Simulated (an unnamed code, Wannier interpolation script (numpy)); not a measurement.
# PbS: Hall response under strain, part 2 of 2

Aim: follow the Hall conductivities of PbS as the cell is strained.

unnamed code; LDA, plane waves, spinors with spin–orbit coupling; Wannier interpolation.

So far, spin Hall conductivity: step 4 (interpolation on dense meshes) 196; step 7 (Berry-phase sums) 226.

## Step 8: SCF on spinors, the unnamed code

Level of this step: LDA plane-wave DFT on spinors with spin-orbit coupling, PAW potentials (unnamed code).

The cell is changed (volume strain +0.060, counted from the unstrained cell), and the chain is run anew.

The cell differs from the one that the last finished run ended in (a 4.406 → 4.310 Å, b 4.406 → 4.310 Å, c 4.406 → 4.310 Å, α 55.0 → 60.0°, β 55.0 → 60.0°, γ 55.0 → 60.0°).

File input.yaml:

```yaml
crystal:
  lattice:
    - [2.15409696, 1.24366846, 3.51961807]
    - [-2.15409696, 1.24366846, 3.51961807]
    - [0.0, -2.48733692, 3.51961807]
  atoms:
    - { symbol: Pb, position: [0.98056578, 0.98056578, 0.98056578] }
    - { symbol: S, position: [0.47503555, 0.47503555, 0.47503555] }
kpoints:
  mp_grid: { grid: [6, 6, 6] }
  band_path:
    path:
      - [0.0, 0.0, 0.0]
      - [-0.5, -0.5, -0.5]
      - [-0.4999999999, -0.2499056763, -0.7500943237]
      - [-0.2499056762, 0.2499056763, -0.5000000001]
      - [1.0e-10, 0.0, -0.5]
      - [0.0, 0.0, 0.0]
    npoints: 15
scf:
  occupations: { method: fermi_dirac, width: 0.05 }
  n_extra_bands: 8
  max_iter: 120
hamiltonian:
  xc: lda
magnetization:
  noncollinear: true
  spin_orbit: true
output:
  write_bands: true
  eigenvalues: true
checkpoint:
  write: ck
```

On the command line:

```bash
$ dft run input.yaml --threads 2 --pin off --max-ram 5120MiB --backend cpu --events-out ev --progress --plain --runs-dir out
```

Numbers of over 12 decimals in the logs are rounded to 6 here.

The program printed:

```text
[...]
Crystal: 2 atoms, lattice volume = 56.574 Å³
Basis set: ecut = 420 eV, 1067 PW (Γ)
Bands: 28, of which v1, the nominal top of the filled ones, is band 20 counted from 1 (19 counted from 0)
Symmetry: 6 space group operations + 6 with time reversal
[...]
k-points: 32 of 216 (time reversal used)
Projection manifold: j_resolved (fully-relativistic pseudo-atomic orbitals)
[...]
k-point 0: bands = [... 16 lower, 5.1465, 5.1465, 5.1489, 5.1489, 10.0149, 10.0149, 12.4252, 12.4252, ... 4 higher]
  k-point 1: bands = [... 16 lower, 5.1968, 5.1969, 5.4538, 5.4806, 9.1326, 9.1845, 10.7683, 10.8596, ... 4 higher]
  k-point 2: bands = [... 16 lower, 5.3247, 5.3247, 6.0943, 6.1465, 7.7859, 7.7927, 9.1527, 9.1990, ... 4 higher]
  k-point 31: bands = [... 16 lower, 5.4132, 5.4132, 6.6931, 6.6931, 6.9149, 6.9149, 8.5193, 8.5193, ... 4 higher]
[key lines of the parts left out:]
SCF converged after 7 iterations
Magnetization: |M| = 0.0000 μB,  M = (+0.0000, +0.0000, +0.0000) μB
Free energy (F): -12509.477258 eV
Fermi energy:    6.806650 eV
```

Run time: 12 s. Hardware: 2 threads of Arm Neoverse V1, shared host; peak memory 0.47 GiB; 24 s of CPU time.

Read from the output:

- Fermi energy: 6.807 eV
- gap, the smaller of mesh and path: 0.106 eV

The run, held to time reversal, converged; its Fermi energy lies at 6.81 eV on this program's zero.

## Step 9: The Wannier set

The Wannier step is made anew for this run.

Trial orbitals: Pb 6s, Pb 6p, S 3s and S 3p (16 spinor functions). The windows are counted from the Fermi energy of the run before: outer to 10.6 eV above it, frozen to 2.3 eV.

input.yaml, the sections that differ from step 8:

```yaml
kpoints:
  mp_grid: { grid: [6, 6, 6] }
checkpoint:
  read: ck
output:
  wannier:
    kmesh: [4, 4, 4]
    projections:
      - { species: Pb, l: s, shell: 6 }
      - { species: Pb, l: p, shell: 6 }
      - { species: S, l: s, shell: 3 }
      - { species: S, l: p, shell: 3 }
    seedname: w
    disentanglement: { window: [-6.19, 17.44], frozen_window: [-6.19, 9.09] }
# crystal, scf, hamiltonian, magnetization: as in step 8
```

The program printed:

```text
[...]
Crystal: 2 atoms, lattice volume = 56.574 Å³
Basis set: ecut = 420 eV, 1067 PW (Γ)
Bands: 28, of which v1, the nominal top of the filled ones, is band 20 counted from 1 (19 counted from 0)
Symmetry: 6 space group operations + 6 with time reversal
[...]
k-points: 32 of 216 (time reversal used)
Projection manifold: j_resolved (fully-relativistic pseudo-atomic orbitals)
[...]
k-point 0: bands = [... 16 lower, 5.1465, 5.1465, 5.1490, 5.1490, 10.0149, 10.0149, 12.4252, 12.4252, ... 4 higher]
  k-point 1: bands = [... 16 lower, 5.1968, 5.1969, 5.4538, 5.4807, 9.1326, 9.1845, 10.7683, 10.8596, ... 4 higher]
  k-point 2: bands = [... 16 lower, 5.3247, 5.3247, 6.0943, 6.1465, 7.7859, 7.7927, 9.1527, 9.1990, ... 4 higher]
  k-point 31: bands = [... 16 lower, 5.4133, 5.4133, 6.6931, 6.6931, 6.9150, 6.9150, 8.5193, 8.5193, ... 4 higher]
[key lines of the parts left out:]
SCF converged after 3 iterations
Magnetization: |M| = 0.0000 μB,  M = (+0.0000, +0.0000, +0.0000) μB
Free energy (F): -12509.477258 eV
Fermi energy:    6.806652 eV
```

Wall time 12 s (2 threads); peak memory 0.45 GiB; 23 s of CPU time.

The run warns that some states missed the solver's threshold; the test on the path below shows whether that reached the model.

The run wrote the overlaps, projections and energies for the next step.

## Step 10: Sums over the zone

The script again builds its own model from the overlaps and sums it.

File berry.in:

```
seed = w
model = projections
fermi_energy = 6.80705
temperature = 300
threads = 2
meshes = 28 28 28  60 60 60  88 88 88
reduce_mesh = true
outer_window = -6.19 15.95
frozen_window = -6.19 9.34
subspace_iterations = 15
spread_steps = 150
start = atomic
broadening = 0.1
plane = -0.5 -0.0 -0.5  1 0 0  0 0 1
plane_points = 61
bands_file = bands.tsv
path = 0 0 0  -0.5 -0.5 -0.5  -0.5 -0.24990568 -0.75009432  -0.24990568 0.24990568 -0.5  1e-10 -0 -0.5  0 0 0
check_window = 1.55
```

On the command line:

```bash
$ python berry.py berry.in
```

The program printed:

```text
Wannier interpolation of Berry-phase quantities

 bands 40, functions 16, k-points 64 (4 4 4), neighbours 8
 states in the outer window: 18 to 26; frozen: 10 to 14
 subspace: Omega_I = 21.9119 A^2 after 11 iterations; least singular value of the projections 5.73e-01; spread descent 150 steps; share on the trial orbitals 0.9989
 total spread 27.1736 A^2
   n      centre (A)                     spread (A^2)
   1    0.1582    0.0408   10.9878     2.1508
   2   -0.1987    0.0482   10.9685     2.1707
   3    0.2567    0.4844   10.0219     2.2006
   4   -0.2390    0.4695   10.0253     2.2546
   5   -0.6037    0.0549   10.3035     2.2840
   6    0.6474    0.0370   10.3165     2.1734
[...]
sums are averaged over 12 operations of the point group (6 with time reversal)

 bands on the path within 1.55 eV of the Fermi level: miss against the run's own, r.m.s. 27.6 meV, largest 99 meV (512 levels)
 model ready after 3 s

 anomalous Hall conductivity at the Fermi level (S/cm)
   mesh            T = 0: yz          zx          xy    |  T: yz          zx          xy       seconds   points summed
   28   28   28          0.0         0.0         0.0  |         0.0         0.0         0.0       7.1     21952
   60   60   60          0.0         0.0         0.0  |         0.0         0.0         0.0       7.0     22016
   88   88   88          0.0         0.0         0.0  |         0.0         0.0         0.0      20.5     65536
 mesh 28 28 28: spin Hall z:xy x:yz y:zx      27.9      27.2      32.0; orbital     166.9     163.9     155.9; Nernst   0.000   0.000   0.000
 mesh 60 60 60: spin Hall z:xy x:yz y:zx      32.8      28.6      35.3; orbital     162.5     164.9     153.4; Nernst   0.000   0.000   0.000
 mesh 88 88 88: spin Hall z:xy x:yz y:zx      31.6      27.6      34.0; orbital     163.3     165.6     153.9; Nernst   0.000   0.000   0.000
 largest part removed by the averaging on the shifted mesh 28 28 28 (noise of model and mesh): ahc 7, shc 3, ohc 3

 at the Fermi level, T = 300 K: states below 10.000, density of states 0.003 /eV a cell
[...]
plasma energies xx yy zz (eV):    0.130    0.130    0.139
[...]
spin Hall conductivity ((hbar/e) S/cm); rows current, columns field
   x         1.3        0.0        0.0
             0.0       -1.3       27.6
             0.0      -34.0        0.0
   y         0.0       -1.3      -27.6
            -1.3        0.0        0.0
            34.0        0.0        0.0
   z         0.0       31.6        0.0
           -31.6        0.0        0.0
             0.0        0.0        0.0
 orbital (atom-centred) Hall conductivity ((hbar/e) S/cm); rows current, columns field
   x         2.4        0.0        0.0
             0.0       -2.4      165.6
             0.0     -153.9        0.0
   y         0.0       -2.4     -165.6
            -2.4        0.0        0.0
           153.9        0.0        0.0
   z         0.0      163.3        0.0
          -163.3        0.0        0.0
             0.0        0.0        0.0
 Berry curvature dipole D_ab:   0.0000   0.0001   0.0000  -0.0001   0.0000   0.0000   0.0000   0.0000   0.0000

[...]
curvature map on 61 x 61 points: largest |Omega| x y z (A^2)      359.0      303.9      384.9

 done after 39 s
```

Run time: 39 s. Hardware: 2 threads; peak memory 0.12 GiB; 73 s of CPU time.

The model follows the run's bands within 1.55 eV of the Fermi energy to 28 meV r.m.s. and 99 meV at worst, inside the 50 and 400 meV that were set as limits.

On the meshes from coarse to fine the spin Hall component z:xy at 300 K reads 28, 33 and 32 (hbar/e) S/cm. The last step changes it by about 4 %.

## Step 11: Trends

```
                 run  spin Hall conductivity ((hbar/e) S/cm)  miss along the path near the Fermi energy, r.m.s. (eV)  core-minutes
          unstrained                                     196                                                  0.0329           2.2
 axial strain +0.080                                     226                                                  0.0308           2.1
volume strain +0.060                                      32                                                  0.0276           2.1
```

The runs together, line z:xy. Table of spin Hall conductivity, z:xy by shift of the Fermi energy, zero at the neutral filling; values in (hbar/e) S/cm:

```
shift of the Fermi energy (eV)  unstrained  axial strain +0.080  volume strain +0.060
                         -1.50        37.3                  466                  -104
                         -1.40        37.3                  365                  52.4
                         -1.35        34.7                  304                    81
                         -1.25        40.2                  213                    86
                         -1.20        48.7                  186                  83.8
                         -1.10        73.8                  174                  88.4
                         -1.00         128                  187                   112
                         -0.95         172                  206                   137
                         -0.85         282                  258                   213
                         -0.75         334                  297                   285
                         -0.70         342                  308                   295
                         -0.60         328                  312                   277
                         -0.55         308                  307                   257
                         -0.45         253                  289                   213
                         -0.35         203                  292                   164
                         -0.30         182                  303                   143
                         -0.20         151                  290                   103
                         -0.10         154                  257                  61.4
                         -0.05         178                  238                  40.1
                          0.00         196                  226                  31.6
                          0.05         188                  216                    43
                          0.10         168                  205                  63.9
                          0.20         154                  179                  94.8
                          0.30         154                  153                   111
                          0.35         152                  143                   116
                          0.45         146                  139                   117
                          0.55         139                  150                   112
                          0.60         136                  157                   107
                          0.70         130                  158                  98.2
                          0.75         130                  153                  93.7
                          0.85         151                  139                  94.6
                          0.95         167                  126                   113
                          1.00         165                  121                   114
                          1.10         151                  108                   114
                          1.20         127                 95.4                   121
                          1.25         118                 91.7                   128
                          1.35         102                 74.8                   139
                          1.40        98.1                 68.1                   139
                          1.50        88.4                 70.5                   139
```

The three components z:xy, x:yz and y:zx, in (ħ/e) S/cm:

```
                 run  z:xy  x:yz  y:zx
          unstrained   196   207   209
 axial strain +0.080   226   126   124
volume strain +0.060    32    28    34
```

## Step 12: Outcome

| Property | Result |
| --- | --- |
| spin Hall conductivity z:xy, unstrained | 196 (hbar/e) S/cm |
| spin Hall conductivity z:xy, axial strain +0.080 | 226 (hbar/e) S/cm |
| spin Hall conductivity z:xy, volume strain +0.060 | 32 (hbar/e) S/cm |

The component that moves most, z:xy, spans 32 to 226 (ħ/e) S/cm over the 3 runs whose values stand. Atoms moved with the cell and were not relaxed. Axial strain changes the main axis by the stated share at fixed volume. Only the intrinsic part is computed; wherever there are carriers, scattering adds side-jump and skew parts of either sign. The cell comes from a database of computed structures and need not be a phase that has been made.

[Logs and program files are shortened in this print: banners, set-up blocks, solver, clock and traceback lines can be left out without a mark of their own.]

[Logs are printed without paths, hosts, clocks, repeated set-up lines and the standing remarks that a program may print on its own settings, such as how far it seeks lower states.]

[Hosts, paths, dates, database ids (printed as entryN), source tags and the programs' standing remarks are cut or masked in the printed files.]

[Where a cell is said to come from a database of computed structures, the database is the Materials Project.]

[Lattice constants of own cells that a recipe calls measured were typed without a cited source.]
